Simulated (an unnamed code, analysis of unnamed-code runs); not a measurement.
# V_K under the (111) surface of K2Te: energy against depth

How does the energy of V_K change with depth under the (111) face of K2Te? Model: a cell of 36 host atoms with 1 K taken out, a symmetric slab with vacuum.

Main program and level: unnamed code; plane-wave PAW DFT, PBE; a slab with vacuum, neutral defects.

### Step 1. Set-up

The cell holds 35 atoms: 23 K and 12 Te. Cell: a = 11.572 Å, b = 11.572 Å, c = 25.000 Å, α = 90.0°, β = 90.0°, γ = 60.0°. It derives from K2Te (space group Fm-3m), repeated 2×2×1. Vacuum lies along c. Nearest the centre at fractional (0.334, 0.333, 0.736): Te24 at 3.52 Å, Te15 at 3.52 Å, Te33 at 3.52 Å, K22 at 4.08 Å, K4 at 4.08 Å, K13 at 4.08 Å, K10 at 5.76 Å, K19 at 5.76 Å.

Structure file:

```xyz
35
Lattice="11.5716 0.0000 0.0000 5.7858 10.0213 0.0000 0.0000 0.0000 25.0000" Properties=species:S:1:pos:R:3
K     2.8964    1.6662    8.9441
K     0.0029   -0.0012   13.7162
K     5.7872    3.3390   11.2914
K     2.8959    1.6671   16.0630
K     0.0047   -0.0057    6.5958
Te    0.0017   -0.0041   17.3072
Te    5.7904    3.3376    7.7016
Te    2.8951    1.6686   12.5035
K     5.7904    6.6800    8.9415
K     2.8945    5.0076   13.7183
K     8.6821    8.3465   18.4002
K     8.6804    8.3504   11.2917
K     5.7864    6.6779   16.0651
K     2.8980    5.0028    6.6020
Te    2.8958    5.0060   17.3104
Te    8.6830    8.3487    7.6991
Te    5.7880    6.6781   12.5039
K     8.6851    1.6623    8.9427
K     5.7900   -0.0043   13.7144
K    11.5730    3.3332   18.4068
K    11.5738    3.3407   11.2907
K     8.6781    1.6672   16.0618
K     5.7900   -0.0013    6.6058
Te    5.7889   -0.0040   17.3060
Te   11.5762    3.3353    7.6994
Te    8.6817    1.6675   12.5018
K    11.5765    6.6782    8.9386
K     8.6815    5.0101   13.7160
K    14.4692    8.3466   18.4084
K    14.4689    8.3473   11.2920
K    11.5763    6.6771   16.0659
K     8.6833    5.0045    6.6082
Te    8.6808    5.0062   17.3076
Te   14.4694    8.3461    7.6977
Te   11.5750    6.6792   12.5029
```

The cell's shortest repeat is 11.6 Å.

### Step 2. The clean slab

The slab is cut stoichiometric, symmetric and without a dipole, at the in-plane lattice of the database's bulk structure, and all its atoms relax. Miller indices refer to pymatgen's conventional standard cell, whose axes can be ordered otherwise than in the space-group symbol.

Input file slab/input.yaml:

```yaml
crystal:
  lattice:
    - [5.785814, 0.0, 0.0]
    - [2.892907, 5.010662, 0.0]
    - [0.0, 0.0, 25.0]
  atoms:
    - { symbol: K, position: [0.3333333, 0.3333333, 0.3582771] }
    - { symbol: K, position: [0.0, 0.0, 0.547241] }
    - { symbol: K, position: [0.6666667, 0.6666667, 0.7362048] }
    - { symbol: K, position: [0.6666667, 0.6666667, 0.452759] }
    - { symbol: K, position: [0.3333333, 0.3333333, 0.6417229] }
    - { symbol: K, position: [0.0, 0.0, 0.2637952] }
    - { symbol: Te, position: [0.0, 0.0, 0.6889639] }
    - { symbol: Te, position: [0.6666667, 0.6666667, 0.3110361] }
    - { symbol: Te, position: [0.3333333, 0.3333333, 0.5] }
basis:
  ecutwfc: 420
  xc_grid: 2
hamiltonian:
  xc: pbe
kpoints:
  mp_grid: { grid: [4, 4, 1] }
scf:
  occupations: { method: fermi_dirac, width: 0.01 }
  max_iter: 80
relax:
  f_tol: 0.01
  max_steps: 100
  random_displacement: { amplitude: 0.03, seed: 2742 }
output:
  forces: true
  eigenvalues: true
```

Started as:

```bash
> dft run input.yaml --threads 8 --pin off --max-ram 15073MiB --backend cpu --events-out ev --progress --plain --runs-dir out
```

Numbers of over 12 decimals in the logs are rounded to 6 here.

The log of the run:

```text
[... repeated set-up lines and file paths are left out, and long positions are rounded to six places ...]
The last accepted step is kept in <dir> (removed where the run ends without a failure and the disk answers)
Engine: dft, aarch64-unknown-linux-gnu
Pseudopotentials: kind: paw
Pseudopotential: K, paw, valence charge 9, recommended cutoff 420 eV (normal), K.paw
Pseudopotential: Te, paw, valence charge 16, recommended cutoff 420 eV (normal), Te.paw
Functional definition: PBE
  parameter kappa = 0.804
  parameter beta = 0.066725
  exchange = pbe_x(kappa = kappa, mu = beta*pi^2/3)
  correlation = pbe_c(beta = beta)
Crystal: 9 atoms, lattice volume = 724.769 Å³
Basis set: ecut = 420 eV, 14195 PW (Γ), exchange–correlation on 80×80×360 points (8 copies of the dense FFT grid, shifted against one another)
Bands: 62, of which v1, the nominal top of the filled ones, is band 51 counted from 1 (50 counted from 0)
Symmetry: 1 space group operations
k-points: 10 of 16 (time reversal used)
Non-local potential: K, projectors of the file, l = 0: 3, l = 1: 2, l = 2: 2
Non-local potential: Te, projectors of the file, l = 0: 2, l = 1: 2, l = 2: 2, l = 3: 2
PAW form: soft (Blöchl's): semilocal exchange-correlation on the pseudo side does not see the compensation charge
PAW one-centre angular grid: K, 110 points (default); XC on 64 Gauss nodes
PAW one-centre angular grid: Te, 590 points (default); XC on 64 Gauss nodes
Initial density: superposition of atomic densities (neutral atoms: chi_scale 0, normalization atom), corrected by the library's trained network
Initial wavefunctions: pseudopotential atomic-orbital guess
Functional: x = pbe(κ = 0.804, μ = 0.219515), c = pbe(β = 0.066725)
SCF iter   1: F=—  HF=-30175.387636 eV  |F-HF|=—  |Δ(HF+E_count)|=         —  Δρ=5.92e-4  dr2=2.13e-2  ethr=1.77e-3  ⟨swp⟩=11.9  Hψ=3355  notcnv=0
preconditioner: auto → Resta (q_TF=auto, 1.968 Å⁻¹)  ε∞=1.7  [insulator: Δε(μ)=2.071 eV  Ē_g=13.034 eV  σ=0.010 eV  W_gap=1.00  n_scr=92 (ndim 8)  ℏωp=10.7 eV  f_vac=0.485  D(μ)=0.00/eV (n_scr^D=0)  ε∞_Penn≈1.7  vacuum switching on, ρ_ref=1.2e-2 e/Å³]
SCF iter   2: F=—  HF=-30175.387266 eV  |F-HF|=—  |Δ(HF+E_count)|=   3.70e-4  Δρ=3.29e-4  dr2=3.42e-3  ethr=2.08e-5  ⟨swp⟩=4.0  Hψ=1355  notcnv=0  defer=63
SCF iter   3: F=—  HF=-30175.388174 eV  |F-HF|=—  |Δ(HF+E_count)|=   9.08e-4  Δρ=1.32e-4  dr2=3.99e-4  ethr=3.35e-6  ⟨swp⟩=3.6  Hψ=1163  notcnv=0  defer=63
SCF iter   4: F=—  HF=-30175.389431 eV  |F-HF|=—  |Δ(HF+E_count)|=   1.26e-3  Δρ=4.50e-5  dr2=3.37e-5  ethr=3.91e-7  ⟨swp⟩=4.6  Hψ=1227  notcnv=0  defer=63
SCF iter   5: F=—  HF=-30175.389457 eV  |F-HF|=—  |Δ(HF+E_count)|=   2.68e-5  Δρ=1.46e-5  dr2=2.96e-6  ethr=3.30e-8  ⟨swp⟩=2.5  Hψ=1119  notcnv=0  defer=63
[...]
SCF 1 converged in 7 iterations: F = -30175.389461 eV  dr2 = 4.18e-8
[...]
relax step   1: F+E_penalty+E_count = -30175.38946053 eV  Δ(F+E_penalty+E_count) = +0.000e0 eV  max|allowed force component| = 1.302e-1 eV/Å  Δτ_max = 0.0000 Å  (7 SCF iters, dr2 threshold 2.50e-6 eV, accepted)
[...]
relax step   2: F+E_penalty+E_count = -30175.39965886 eV  Δ(F+E_penalty+E_count) = -1.020e-2 eV  max|allowed force component| = 3.783e-2 eV/Å  Δτ_max = 0.0558 Å  (6 SCF iters, dr2 threshold 1.06e-6 eV, accepted)
[...]
relax step   4: F+E_penalty+E_count = -30175.40233710 eV  Δ(F+E_penalty+E_count) = -2.678e-3 eV  max|allowed force component| = 8.043e-3 eV/Å  Δτ_max = 0.0284 Å  (6 SCF iters, accepted)
SCF converged after 6 iterations
Free energy (F): -30175.402337 eV
Harris-Foulkes:  -30175.402337 eV  (|F-HF|=2.18e-9)
Internal energy: -30175.402337 eV  (E = F + TS)
E sigma→0 (E₀):  -30175.402337 eV
Fermi energy:    0.994221 eV
--- Per-component energies (eV) ---
  E_band       = -1923.591807
  E_kinetic    = 2064.907314
  E_local      = -36085.042424  (includes V_loc(G=0)·N_el)
  E_nonlocal   = -853.115421
  E_hartree    = 17784.349466
  E_xc         = -1183.986345
  E_vxc        = -1301.909809  (∫ρ·V_xc dr)
  E_paw        = -18680.247790  (= ΣΔE_a)
  E_vpaw       = -1317.118546  (= ΣTr[D̂ρ^β])
  E_aug_tail   = -0.000556  (compensation charges beyond the density's cutoff)
  E_ewald      = 6777.733418
  E_smearing   = -0.000000  (= −TS)
  E_closure    = 0.000000  (closes the sum)
  Σ components = -30175.402337   (vs F -30175.402337, Δ=0.00e0)
--- Forces (eV/Å), atoms counted from 1 ---
  atom   1  K     -0.00234800     0.00183390     0.00115387
  atom   2  K      0.00121037     0.00314239    -0.00123911
  atom   3  K      0.00457601     0.00804395     0.00232284
  atom   4  K     -0.00121850    -0.00030781     0.00171344
  atom   5  K     -0.00030389    -0.00516226     0.00205404
  atom   6  K      0.00380270     0.00325633    -0.00289566
  atom   7  Te    -0.00454705    -0.00481383    -0.00371431
  atom   8  Te    -0.00110443    -0.00434277     0.00401626
  atom   9  Te    -0.00006417    -0.00163732    -0.00331423
  max |Σ_I F_I| component: 9.71e-5 eV/Å
--- Band table (eV; the first three rows and the last of 10) ---
  k-point 0: bands = ["-34.3091", "-34.3079", "-34.3079", "-34.3041", [... 54 left out ...] "4.8597", "4.8605", "4.8764", "4.8777"]
  k-point 1: bands = ["-34.3091", "-34.3080", "-34.3079", "-34.3041", [... 54 left out ...] "4.6012", "4.6517", "4.9087", "5.1245"]
  [... further k-points left out ...]
--- Relaxed structure (4 steps of the walk, 3 accepted, 0 SCFs on fresh bases) ---
  F+E_penalty+E_count = -30175.40233710 eV   max|allowed force component| = 8.043e-3 eV/Å
  atoms:
    - { symbol: K, position: [0.334639, 0.332195, 0.357699] }
    - { symbol: K, position: [0.001046, -0.000899, 0.548686] }
    - { symbol: K, position: [0.667494, 0.665369, 0.736117] }
    - { symbol: K, position: [0.667851, 0.666005, 0.451625] }
    - { symbol: K, position: [0.333879, 0.333723, 0.642541] }
    - { symbol: K, position: [0.000630, -0.001384, 0.264178] }
    - { symbol: Te, position: [0.000887, -4.6326799479673514e-5, 0.692347] }
    - { symbol: Te, position: [0.667477, 0.665886, 0.307934] }
    - { symbol: Te, position: [0.334350, 0.332768, 0.500182] }
```

Elapsed: 25 s, on 8 threads of Arm Neoverse V1, shared host; peak memory 1.8 GiB.

Relaxation path:

| step | energy less that of the first step (eV) | largest force component (eV/Å) |
| --- | --- | --- |
| 1 | 0.0000 | 0.1302 |
| 2 | -0.0102 | 0.0378 |
| 3 | -0.0083 | 0.0772 |
| 4 | -0.0129 | 0.0080 |

Relaxation step 3 was tried and not accepted.

The atoms that moved most (Å, from the sites as typed, ahead of the random displacement, the mean shift of all atoms taken out):

| atom | dx | dy | dz | length |
| --- | --- | --- | --- | --- |
| Te8 | -0.001 | 0.000 | -0.081 | 0.081 |
| Te7 | 0.002 | 0.003 | 0.081 | 0.081 |
| K2 | 0.000 | -0.001 | 0.032 | 0.033 |
| K4 | 0.002 | 0.000 | -0.032 | 0.032 |
| K1 | 0.001 | -0.002 | -0.018 | 0.018 |
| K5 | 0.001 | 0.006 | 0.017 | 0.018 |
| K6 | -0.004 | -0.003 | 0.006 | 0.008 |
| K3 | -0.002 | -0.003 | -0.006 | 0.007 |

With the common shift taken out, atoms move by up to 0.08 Å from the bulk-cut sites, and by up to 0.08 Å along the normal.

On a dense mesh the slab's energy differs by under 1 meV an atom, so the sampling is kept; the layers are compared at one sampling, where most of this error should cancel, which was not tested.

### Step 3. Does the supercell reconstruct?

The clean supercell is relaxed from displaced atoms, since a reconstruction that only the larger cell allows would otherwise be counted to the defect.

Input file pristine.relax/input.yaml:

```yaml
crystal:
  lattice:
    - [11.571628, 0.0, 0.0]
    - [5.785814, 10.021324, 0.0]
    - [0.0, 0.0, 25.0]
  atoms:
    - { symbol: K, position: [0.1673195, 0.16609769, 0.35769851] }
    - { symbol: K, position: [0.00052312, -0.00044969, 0.54868632] }
    - { symbol: K, position: [0.33374693, 0.33268456, 0.73611727] }
    - { symbol: K, position: [0.33392537, 0.33300243, 0.45162506] }
[... 26 atom lines left out ...]
    - { symbol: K, position: [0.83392537, 0.83300243, 0.45162506] }
    - { symbol: K, position: [0.66693963, 0.66686151, 0.64254143] }
    - { symbol: K, position: [0.50031479, 0.4993078, 0.26417766] }
    - { symbol: Te, position: [0.50044375, 0.49997684, 0.69234713] }
    - { symbol: Te, position: [0.83373872, 0.83294318, 0.30793377] }
    - { symbol: Te, position: [0.6671748, 0.6663841, 0.50018164] }
basis:
  ecutwfc: 420
  xc_grid: 2
hamiltonian:
  xc: pbe
kpoints:
  mp_grid: { grid: [2, 2, 1] }
scf:
  occupations: { method: fermi_dirac, width: 0.01 }
  max_iter: 100
output:
  forces: true
relax:
  f_tol: 0.015
  max_steps: 80
  random_displacement: { amplitude: 0.05, seed: 2751 }
```

The log of the run:

```text
[...]
Crystal: 36 atoms, lattice volume = 2899.076 Å³
Basis set: ecut = 420 eV, 56585 PW (Γ), exchange–correlation on 160×160×360 points (8 copies of the dense FFT grid, shifted against one another)
Bands: 245, of which v1, the nominal top of the filled ones, is band 204 counted from 1 (203 counted from 0)
Symmetry: 1 space group operations
k-points: 4
[...]
SCF iter   1: F=—  HF=-120701.528039 eV  |F-HF|=—  |Δ(HF+E_count)|=         —  Δρ=5.88e-4  dr2=8.08e-2  ethr=1.77e-3  ⟨swp⟩=7.8  Hψ=4452  notcnv=0  defer=57
[...]
SCF iter   6: F=-120701.536062 eV  HF=-120701.536061 eV  |F-HF|=1.09e-6  |Δ(HF+E_count)|=   1.06e-5  Δρ=3.86e-6  dr2=8.28e-7  ethr=1.38e-9  ⟨swp⟩=5.0  Hψ=2848  notcnv=0
SCF 1 converged in 6 iterations: F = -120701.536062 eV  dr2 = 8.28e-7
[...]
- { symbol: Te, position: [0.000761, -0.000343, 0.692117] }
    - { symbol: Te, position: [0.334276, 0.333117, 0.307894] }
    - { symbol: Te, position: [0.167344, 0.166574, 0.499971] }
    - { symbol: K, position: [0.167506, 0.666652, 0.357490] }
    - { symbol: K, position: [0.000695, 0.499763, 0.548562] }
[...]
- { symbol: Te, position: [0.000888, 0.499605, 0.692247] }
    - { symbol: Te, position: [0.334224, 0.833163, 0.307795] }
    - { symbol: Te, position: [0.167403, 0.666455, 0.499983] }
[...]
- { symbol: Te, position: [0.500874, -0.000332, 0.692069] }
    - { symbol: Te, position: [0.834387, 0.332894, 0.307804] }
    - { symbol: Te, position: [0.667459, 0.166468, 0.499900] }
[...]
- { symbol: K, position: [0.834360, 0.832957, 0.736165] }
    - { symbol: K, position: [0.834309, 0.833021, 0.451509] }
    - { symbol: K, position: [0.667660, 0.666362, 0.642465] }
    - { symbol: K, position: [0.501113, 0.499452, 0.264157] }
    - { symbol: Te, position: [0.500807, 0.499623, 0.692131] }
    - { symbol: Te, position: [0.834408, 0.832901, 0.307735] }
    - { symbol: Te, position: [0.667444, 0.666570, 0.499944] }
[key lines of the parts left out:]
SCF converged after 2 iterations
Free energy (F): -120701.609521 eV
Fermi energy:    0.995697 eV
```

Elapsed: 96 s, on 8 threads; peak memory 11 GiB.

Atoms end at most 0.01 Å from the small cell's positions, so the small cell's structure is at least a local minimum.

(Part 1 of 3 ends here.)

[Logs are printed without paths, hosts, clocks, repeated set-up lines and the standing remarks that a program may print on its own settings, such as how far it seeks lower states.]

[Hosts, paths, dates, database ids (printed as entryN), source tags and the programs' standing remarks are cut or masked in the printed files.]

[Maps of the electrostatic potential energy from the unnamed code leave out the sawtooth potential of an applied field or a dipole correction, so their vacuum need not be flat.]
